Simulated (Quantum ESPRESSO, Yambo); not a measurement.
# Excitons of RbCl (Fm-3m): kernels and approximations, part 3 of 3

Wanted: excitons and ε₂ of RbCl (Fm-3m), with cost.

Quantum ESPRESSO 7.5 and Yambo 5.3.0; PBE and many-body steps on it, plane waves. Known limits of the many-body steps: not at the basis limit; no spin-orbit coupling; bindings not settled in the k mesh.

So far. Step 9 (Finite momentum (q 3)): The lowest state lies at 6.965 eV.

## (11) Solver that the build lacks

Level of this step: Bethe-Salpeter equation on PBE with a scissors shift, plane waves, norm-conserving pseudopotentials (Yambo).

Input file bse9.in:

```
optics
bss
bse
em1s
dipoles
rim_cut
RandQpts= 1000000
RandGvec= 1 RL
Chimod= "HARTREE"
BSKmod= "SEX"
BSEmod= "resonant"
BSSmod= "s"
BSENGexx= 30 Ry
BSENGBlk= 6 Ry
% BSEQptR
 1 | 1 |
%
% BSEBands
 6 | 13 |
%
% BEnRange
 0 | 11 | eV
%
% BDmRange
 0.1 | 0.1 | eV
%
BEnSteps= 111
% BLongDir
 1 | 0 | 0 |
%
% BndsRnXs
 1 | 146 |
%
NGsBlkXs= 6 Ry
% LongDrXs
 1 | 1 | 1 |
%
% KfnQP_E
 2.895 | 1.0 | 1.0 |
%
WRbsWF
```

Launch:

```bash
> OMP_NUM_THREADS=1 mpirun -n 4 yambo -F bse9.in -J bse9,bse3_W -C bse9 > bse9.log
```

Log:

```text
 Yambo, version 5.3.0

 [02] CORE Variables Setup
 =========================

  [... cell, symmetries and grids as in the set-up ...]

  [02.05] Energies & Occupations
  ==============================

  [X] === General ===
  [X] Electronic Temperature                        :  0.000000  0.000000 [eV K]
  [X] Bosonic    Temperature                        :  0.000000  0.000000 [eV K]
  [X] Finite Temperature mode                       : no
  [X] El. density                                   :  0.22475E+24 [cm-3]
  [X] Fermi Level                                   :  1.059426 [eV]

  [X] === Gaps and Widths ===
  [X] Conduction Band Min                           :  5.002746 [eV]
  [X] Valence Band Max                              :  0.000000 [eV]
  [X] Filled Bands                                  :   8
  [X] Empty Bands                                   :    9  304
  [X] Direct Gap                                    :  5.002746 [eV]
  [X] Direct Gap localized at k                     :  1
  [X] Indirect Gap                                  :  5.002746 [eV]
  [X] Indirect Gap between kpts                     :  1  1
  [X] Last valence band width                       :  0.337909 [eV]
  [X] 1st conduction band width                     :  2.744411 [eV]

 [03] Transferred momenta grid and indexing
 ==========================================

 IBZ Q-points                                      :   8
 BZ  Q-points                                      :   64

 K/Q-points units:
 rlu = crystal or reduced units; cc = cartesian coordinates; iku = interal k-units

 Q [1]          [rlu]:  0.000000  0.000000  0.000000
 Q [2]          [rlu]: -0.83742E-17 -0.83742E-17  0.25000
 Q [3]          [rlu]:  0.16748E-16  0.16748E-16 -0.50000
[...]
[K+QP] Fermi Level                                :  0.000000 [eV]

  [K+QP] === Gaps and Widths ===
  [K+QP] Conduction Band Min                        :  7.897746 [eV]
  [K+QP] Valence Band Max                           :  0.000000 [eV]
  [K+QP] Filled Bands                               :   8
  [K+QP] Empty Bands                                :    9  304
  [K+QP] Direct Gap                                 :  7.897746 [eV]
  [K+QP] Direct Gap localized at k                  :  1
  [K+QP] Indirect Gap                               :  7.897746 [eV]
  [K+QP] Indirect Gap between kpts                  :  1  1
  [K+QP] Last valence band width                    :  0.337909 [eV]
  [K+QP] 1st conduction band width                  :  2.744411 [eV]

  [coarse-grid] Minimum Bare Gap        [ev]:  5.002746
  [coarse-grid] Minimum Gap Correction  [ev]:  2.895000

  Eqp @ K [1]
   -23.928      -11.999      -7.9719      -7.9719      -7.9719     -0.63915E-12 -0.54776E-12   0.0000
    7.89775  10.88223  10.88223  10.88223  11.85393  11.85393  14.98673  19.65904
  Eqp @ K [2]
  -23.92027 -12.03092  -7.97804  -7.97804  -7.95840  -0.47872  -0.17515  -0.17515
[...]
Eqp @ K [3]
[...]
Eqp @ K [4]
[...]
Eqp @ K [5]
[...]
[... 2 further k-points ...]
  Eqp @ K [8]
  -23.90761 -11.98432  -8.15145  -8.15145  -7.95987  -0.44083  -0.23771  -0.23771
   10.56525  10.56525  12.23151  12.26243  14.42583  14.66741  15.12473  15.57885

 [06] Dipoles
 ============

  [06.01] Setup: observables and procedures
  =========================================

  [WARNING] [r,Vnl^pseudo] included in position and velocity dipoles.

  [WARNING] In case H contains other non local terms, these are neglected

 [07] Static Dielectric Matrix
 =============================

    [08.01.05.02] Main kernel loop
    ==============================

    [08.01.05.03] Wave-Function Phases
    ==================================

    [BSE] WF phases found       :  51.69271 [o/o]

   [08.01.06] BSE solver(s) @q1
   ============================

 [11] Game Over & Game summary
```

Hardware: 4 MPI ranks of Intel Xeon 6975P-C (Granite Rapids), shared host.

The run ended normally, though the input holds a fault or crude settings.

The fault put into this input: solver that the build lacks.

## (12) Empty states on the mesh, 6×6×6 mesh, 83 bands

This step: Quantum ESPRESSO 7.5; DFT, PBE, plane waves, norm-conserving pseudopotentials.

Input file pw.in:

```
&control
  calculation = 'nscf'
  prefix = 'x'
  outdir = 'o'
  pseudo_dir = 'pseudo'
/
&system
  ibrav = 0
  nat = 2
  ntyp = 2
  ecutwfc = 50.0
  nbnd = 83
  force_symmorphic = .true.
/
&electrons
  conv_thr = 1e-9
  electron_maxstep = 80
  diago_full_acc = .true.
  diago_thr_init = 5e-6
/
ATOMIC_SPECIES
  Rb 85.468 Rb.upf
  Cl 35.45 Cl.upf
CELL_PARAMETERS angstrom
  0.0000000000 3.2895000000 3.2895000000
  3.2895000000 0.0000000000 3.2895000000
  3.2895000000 3.2895000000 -0.0000000000
ATOMIC_POSITIONS crystal
  Rb 0.0000000000 0.0000000000 0.0000000000
  Cl 0.5000000000 0.5000000000 0.5000000000
K_POINTS automatic
  6 6 6 0 0 0
```

Launch:

```bash
> OMP_NUM_THREADS=1 mpirun -n 4 pw.x -nk 4 -in pw.in > pw.out
```

Log:

```text
[banner, memory and clock lines left out]
Program PWSCF v.7.5 starts

     Atomic positions and unit cell read from directory:
     o/x.save/

     Message from routine setup:
     using ibrav=0 with symmetry is DISCOURAGED, use correct ibrav instead

     G-vector sticks info

     bravais-lattice index     =            0
     lattice parameter (alat)  =       8.7911  a.u.
     unit-cell volume          =     480.4147 (a.u.)^3
     number of atoms/cell      =            2
     number of atomic types    =            2
     number of electrons       =        16.00
[...]
60.8809  60.9023  60.9023

          k = 0.1179 0.1179-0.1179 (  2836 PWs)   bands (ev):

[...]
59.7038  59.7038  59.8199

          k = 0.2357 0.2357-0.2357 (  2872 PWs)   bands (ev):

[...]
48.3000  50.0807  50.0807  50.5093  50.5093  51.8678  51.9688  51.9688
    52.7618  53.9015  53.9015  54.5192  55.4083  55.4083  57.2216  57.3105
    57.3105  57.8591  57.8592

          k =-0.3536-0.3536 0.3536 (  2884 PWs)   bands (ev):

     [... further k-points ...]

     highest occupied, lowest unoccupied level (ev):     1.0594    6.0622

     XML data file, pseudopotentials, collected wavefunctions
```

It took 7.5 s on 4 MPI ranks; peak memory 0.3 GiB; 29 s of CPU time.

This step gave:

```
gap                                                           : 5.003 eV
k of the valence top                                          : 0, 0, 0
k of the conduction bottom                                    : 0, 0, 0
least direct gap                                              : 5.003 eV
k points computed                                             : 16
lowest point of the top converged band, above the valence top : 56.3612 eV
```

On this mesh the gap is 5.003 eV.

## (13) Conversion and set-up

This step: Yambo 5.3.0; conversion and set-up on PBE, plane waves, norm-conserving pseudopotentials.

Launch:

```bash
> (cd o/x.save; p2y > p2y.log; mv SAVE ../..); yambo > setup.log
```

Log:

```text
 Yambo, version 5.3.0

 [02] CORE Variables Setup
 =========================

  [02.01] Unit cells
  ==================

  Cell kind             :  FCC
  Atoms in the cell     :  Rb  Cl
  number of Rb atoms    :  1
  number of Cl atoms    :  1

  List of atomic masses
  Mass of Rb    :  85.46800
  Mass of Cl    :  35.45000

  List of atomic coordinates    : [cc]
  Rb1       :  0.000000  0.000000  0.000000  order 1
  Cl1       :  6.216254  6.216254  6.216254  order 2

  Alat factors          :  6.216254  6.216254  6.216254 [a.u.]
  Direct lattice volume :  480.4147 [a.u.]
[...]
Q [ 1]         [rlu]:  0.000000  0.000000  0.000000
 Q [ 2]         [rlu]: -0.12525E-17 -0.12525E-17  0.16667
 Q [ 3]         [rlu]: -0.25050E-17 -0.25050E-17  0.33333
[...]
Q [ 8]         [rlu]:  0.16748E-16  0.16667     -0.33333
 Q [ 9]         [rlu]:  0.25050E-17  0.16667     -0.16667
 Q [10]         [rlu]:  0.13223E-16  0.33333      0.33333
     [... 4 further rows ...]
 Q [15]         [rlu]:  0.166667  0.333333 -0.333333
 Q [16]         [rlu]:  0.166667 -0.500000 -0.333333

  [03.01] X indexes
  =================

   [03.01.01] Sigma indexes
   ========================

 [06] Game Over & Game summary
```

Hardware: 1 MPI rank.

## (14) k mesh (6×6×6)

This step: Bethe-Salpeter equation on PBE with a scissors shift, plane waves, norm-conserving pseudopotentials.

Input file bse11.in:

```
optics
bss
bse
em1s
dipoles
rim_cut
RandQpts= 1000000
RandGvec= 1 RL
Chimod= "HARTREE"
BSKmod= "SEX"
BSEmod= "resonant"
BSSmod= "d"
BSENGexx= 30 Ry
BSENGBlk= 4 Ry
% BSEQptR
 1 | 1 |
%
% BSEBands
 6 | 12 |
%
% BEnRange
 0 | 11 | eV
%
% BDmRange
 0.1 | 0.1 | eV
%
BEnSteps= 111
% BLongDir
 1 | 0 | 0 |
%
% BndsRnXs
 1 | 83 |
%
NGsBlkXs= 4 Ry
% LongDrXs
 1 | 1 | 1 |
%
% KfnQP_E
 2.895 | 1.0 | 1.0 |
%
WRbsWF
```

Launch:

```bash
> OMP_NUM_THREADS=1 mpirun -n 4 yambo -F bse11.in -J bse11 -C bse11 > bse11.log
```

Log:

```text
 Yambo, version 5.3.0

 [02] CORE Variables Setup
 =========================

  [... cell, symmetries and grids as in the set-up ...]

  [02.05] Energies & Occupations
  ==============================

  [X] === General ===
  [X] Electronic Temperature                        :  0.000000  0.000000 [eV K]
  [X] Bosonic    Temperature                        :  0.000000  0.000000 [eV K]
  [X] Finite Temperature mode                       : no
  [X] El. density                                   :  0.22475E+24 [cm-3]
[...]
[08.01.04] Independent Particles properties @q1
   ===============================================

   ==========================================================

   [BSE] Exchange components :  1411
   [BSE] Correlation components :    65   385

    [08.01.05.01] Screened interaction header I/O
    =============================================

    [08.01.05.02] Main kernel loop
    ==============================

    [08.01.05.03] Wave-Function Phases
    ==================================

    [BSE] WF phases found       :  67.11310 [o/o]

   [08.01.06] BSE solver(s) @q1
   ============================

   [08.01.07] Diago Solver @q1
   ===========================

 [11] Game Over & Game summary
```

This step gave:

* transitions in the window: 2592
* direct gap of the transition levels: 7.898 eV
* lowest state: 6.867 eV
* first strong exciton (over a fiftieth of the strongest listed): 6.867 eV
* binding of the lowest state below the direct gap: 1.031 eV
* Coulomb term of one mesh cell: 0.7516 eV

The binding is 1.4 times the screened Coulomb term of one mesh cell (0.75 eV), so it is not shown settled.

The lowest state lies at 6.867 eV, 1.031 eV under the direct gap.

The ε₂ has structure finer than the step of the table below, so its rows give means over 0.25 eV, whole bins alone (the curve runs from 0 to 11 eV). Peaks (eV: height): BSE 6.900: 6.28, 7.500: 2.24, 8.100: 5.08; no electron-hole interaction 8.600: 1.36, 9.700: 2.60, 10.200: 2.33, 10.600: 3.62.

Field along x; broadening 0.1 eV; transition window only. Limits: finite bands, cutoff and mesh; no spin-orbit coupling; exciton not shown settled in the k mesh. ε₂ against photon energy; means over each step:

| photon energy (eV) | BSE | no electron-hole interaction |
| --- | --- | --- |
| 0.25 | 0.00450 | 0.00266 |
| 0.50 | 0.00481 | 0.00279 |
| 0.75 | 0.00515 | 0.00293 |
| 1.00 | 0.00552 | 0.00309 |
| 1.25 | 0.00594 | 0.00325 |
| 1.50 | 0.00641 | 0.00343 |
| 1.75 | 0.00694 | 0.00363 |
| 2.00 | 0.00755 | 0.00385 |
| 2.25 | 0.00823 | 0.00408 |
| 2.50 | 0.00903 | 0.00434 |
| 2.75 | 0.00995 | 0.00462 |
| 3.00 | 0.0110 | 0.00494 |
| 3.25 | 0.0123 | 0.00528 |
| 3.50 | 0.0138 | 0.00567 |
| 3.75 | 0.0157 | 0.00610 |
| 4.00 | 0.0179 | 0.00659 |
| 4.25 | 0.0208 | 0.00714 |
| 4.50 | 0.0245 | 0.00777 |
| 4.75 | 0.0293 | 0.00849 |
| 5.00 | 0.0359 | 0.00933 |
| 5.25 | 0.0453 | 0.0103 |
| 5.50 | 0.0596 | 0.0115 |
| 5.75 | 0.0831 | 0.0128 |
| 6.00 | 0.128 | 0.0145 |
| 6.25 | 0.232 | 0.0166 |
| 6.50 | 0.639 | 0.0192 |
| 6.75 | 3.43 | 0.0227 |
| 7.00 | 3.24 | 0.0277 |
| 7.25 | 1.26 | 0.0356 |
| 7.50 | 1.82 | 0.0525 |
| 7.75 | 1.16 | 0.132 |
| 8.00 | 3.78 | 0.181 |
| 8.25 | 2.41 | 0.185 |
| 8.50 | 1.58 | 0.738 |
| 8.75 | 0.901 | 0.944 |
| 9.00 | 1.12 | 0.441 |
| 9.25 | 1.35 | 0.767 |
| 9.50 | 1.12 | 1.44 |
| 9.75 | 1.04 | 2.31 |
| 10.00 | 0.977 | 1.90 |
| 10.25 | 0.904 | 2.10 |
| 10.50 | 0.536 | 2.53 |
| 10.75 | 0.426 | 3.12 |

The window of bands is narrower than in the first exciton run, so this row is not like for like with it.

## (15) The runs together

| run | mesh | transitions | broadening (eV) | direct gap (eV) | lowest state (eV) | binding (eV) | mesh cell's term (eV) | tallest peak (eV) | height |
| --- | --- | --- | --- | --- | --- | --- | --- | --- | --- |
| excitons | 4×4×4 | 1344 | 0.1 | 7.898 | 6.710 | 1.188 | 1.126 | 7.60 | 7.24 |
| triplet (no exchange term) | 4×4×4 | 960 | 0.1 | 7.898 | 6.618 | 1.280 | 1.126 | - | - |
| beyond Tamm-Dancoff | 4×4×4 | 960 | 0.1 | 7.898 | 6.710 | 1.187 | 1.126 | 7.60 | 6.86 |
| finite momentum (q 2) | 4×4×4 | 960 | 0.1 | - | 6.847 | - | - | 7.10 | 5.03 |
| finite momentum (q 3) | 4×4×4 | 960 | 0.1 | - | 6.965 | - | - | 8.40 | 2.69 |
| RPA with local fields (no direct term) | 4×4×4 | 1344 | 0.1 | 7.898 | - | - | - | 11.20 | 4.10 |
| k mesh (6×6×6) | 6×6×6 | 2592 | 0.1 | 7.898 | 6.867 | 1.031 | 0.752 | 6.90 | 6.28 |

## (16) Results

| Property | Result |
| --- | --- |
| excitons | lowest state 6.710 eV (not settled in the k mesh) |
| triplet (no exchange term) | lowest state 6.618 eV (not settled in the k mesh) |
| beyond Tamm-Dancoff | lowest state 6.710 eV (not settled in the k mesh) |
| finite momentum (q 2) | lowest state 6.847 eV (not settled in the k mesh) |
| finite momentum (q 3) | lowest state 6.965 eV (not settled in the k mesh) |
| RPA with local fields (no direct term) | tallest peak 11.2 eV |
| k mesh (6×6×6) | lowest state 6.867 eV (not settled in the k mesh) |

What this shows: On the 4×4×4 mesh the lowest exciton lies at 6.710 eV, 1.188 eV below the direct gap; one cell of the mesh carries a screened Coulomb term of 1.13 eV, so this binding is not shown settled. Triplet (no exchange term), against «excitons (4×4×4)»: the lowest state moves by −0.091 eV (keys changed: BSEBands, BSENGexx, BEnSteps, BEnRange and the band window). Triplets are dark. Beyond Tamm-Dancoff, against «excitons (4×4×4)»: the lowest state stays within 0.01 eV (keys changed: BSEBands, BSEmod, BEnSteps, BEnRange and the band window). Finite momentum (q 2), against «excitons (4×4×4)»: the lowest state moves by +0.138 eV (keys changed: BSEBands, BSEQptR, BEnSteps, BEnRange and the band window). Finite momentum (q 3), against «excitons (4×4×4)»: the lowest state moves by +0.256 eV (keys changed: BSEBands, BSEQptR, BEnSteps, BEnRange and the band window). RPA with local fields (no direct term), against «excitons (4×4×4)»: the tallest peak goes from 7.60 eV to 11.20 eV (keys changed: BSKmod, BSSmod and BSHayTrs). k mesh (6×6×6), against «excitons (4×4×4)»: the lowest state moves by +0.157 eV (keys changed: BndsRnXs, NGsBlkXs, BSEBands, BSENGBlk, BEnSteps, BEnRange, the mesh and the band window). A rigid shift treats all transitions alike. In the G0W0 table the openings from the upper filled bands to the empty bands at the same k run from +2.90 to +3.49 eV (median +3.19), where the shift is +2.90 eV, so peaks stand off by such differences. Lines within a few meV of each other can be one level split by numerical noise, or distinct levels. Screening is static and electronic alone, and only transitions inside the band window count. The many-body steps are scalar-relativistic: spin-orbit coupling is not in them.

[Paths, hosts, dates, memory and timing lines, banners, echoed tables and standing remarks are left out of the program output.]

[Logs are printed without paths, hosts, clocks, repeated set-up lines and the standing remarks that a program may print on its own settings, such as how far it seeks lower states.]

[Runs of the session that timed out or met a known fault of the program may be left out.]

[Hosts, paths, dates, database ids (printed as entryN), source tags and the programs' standing remarks are cut or masked in the printed files.]
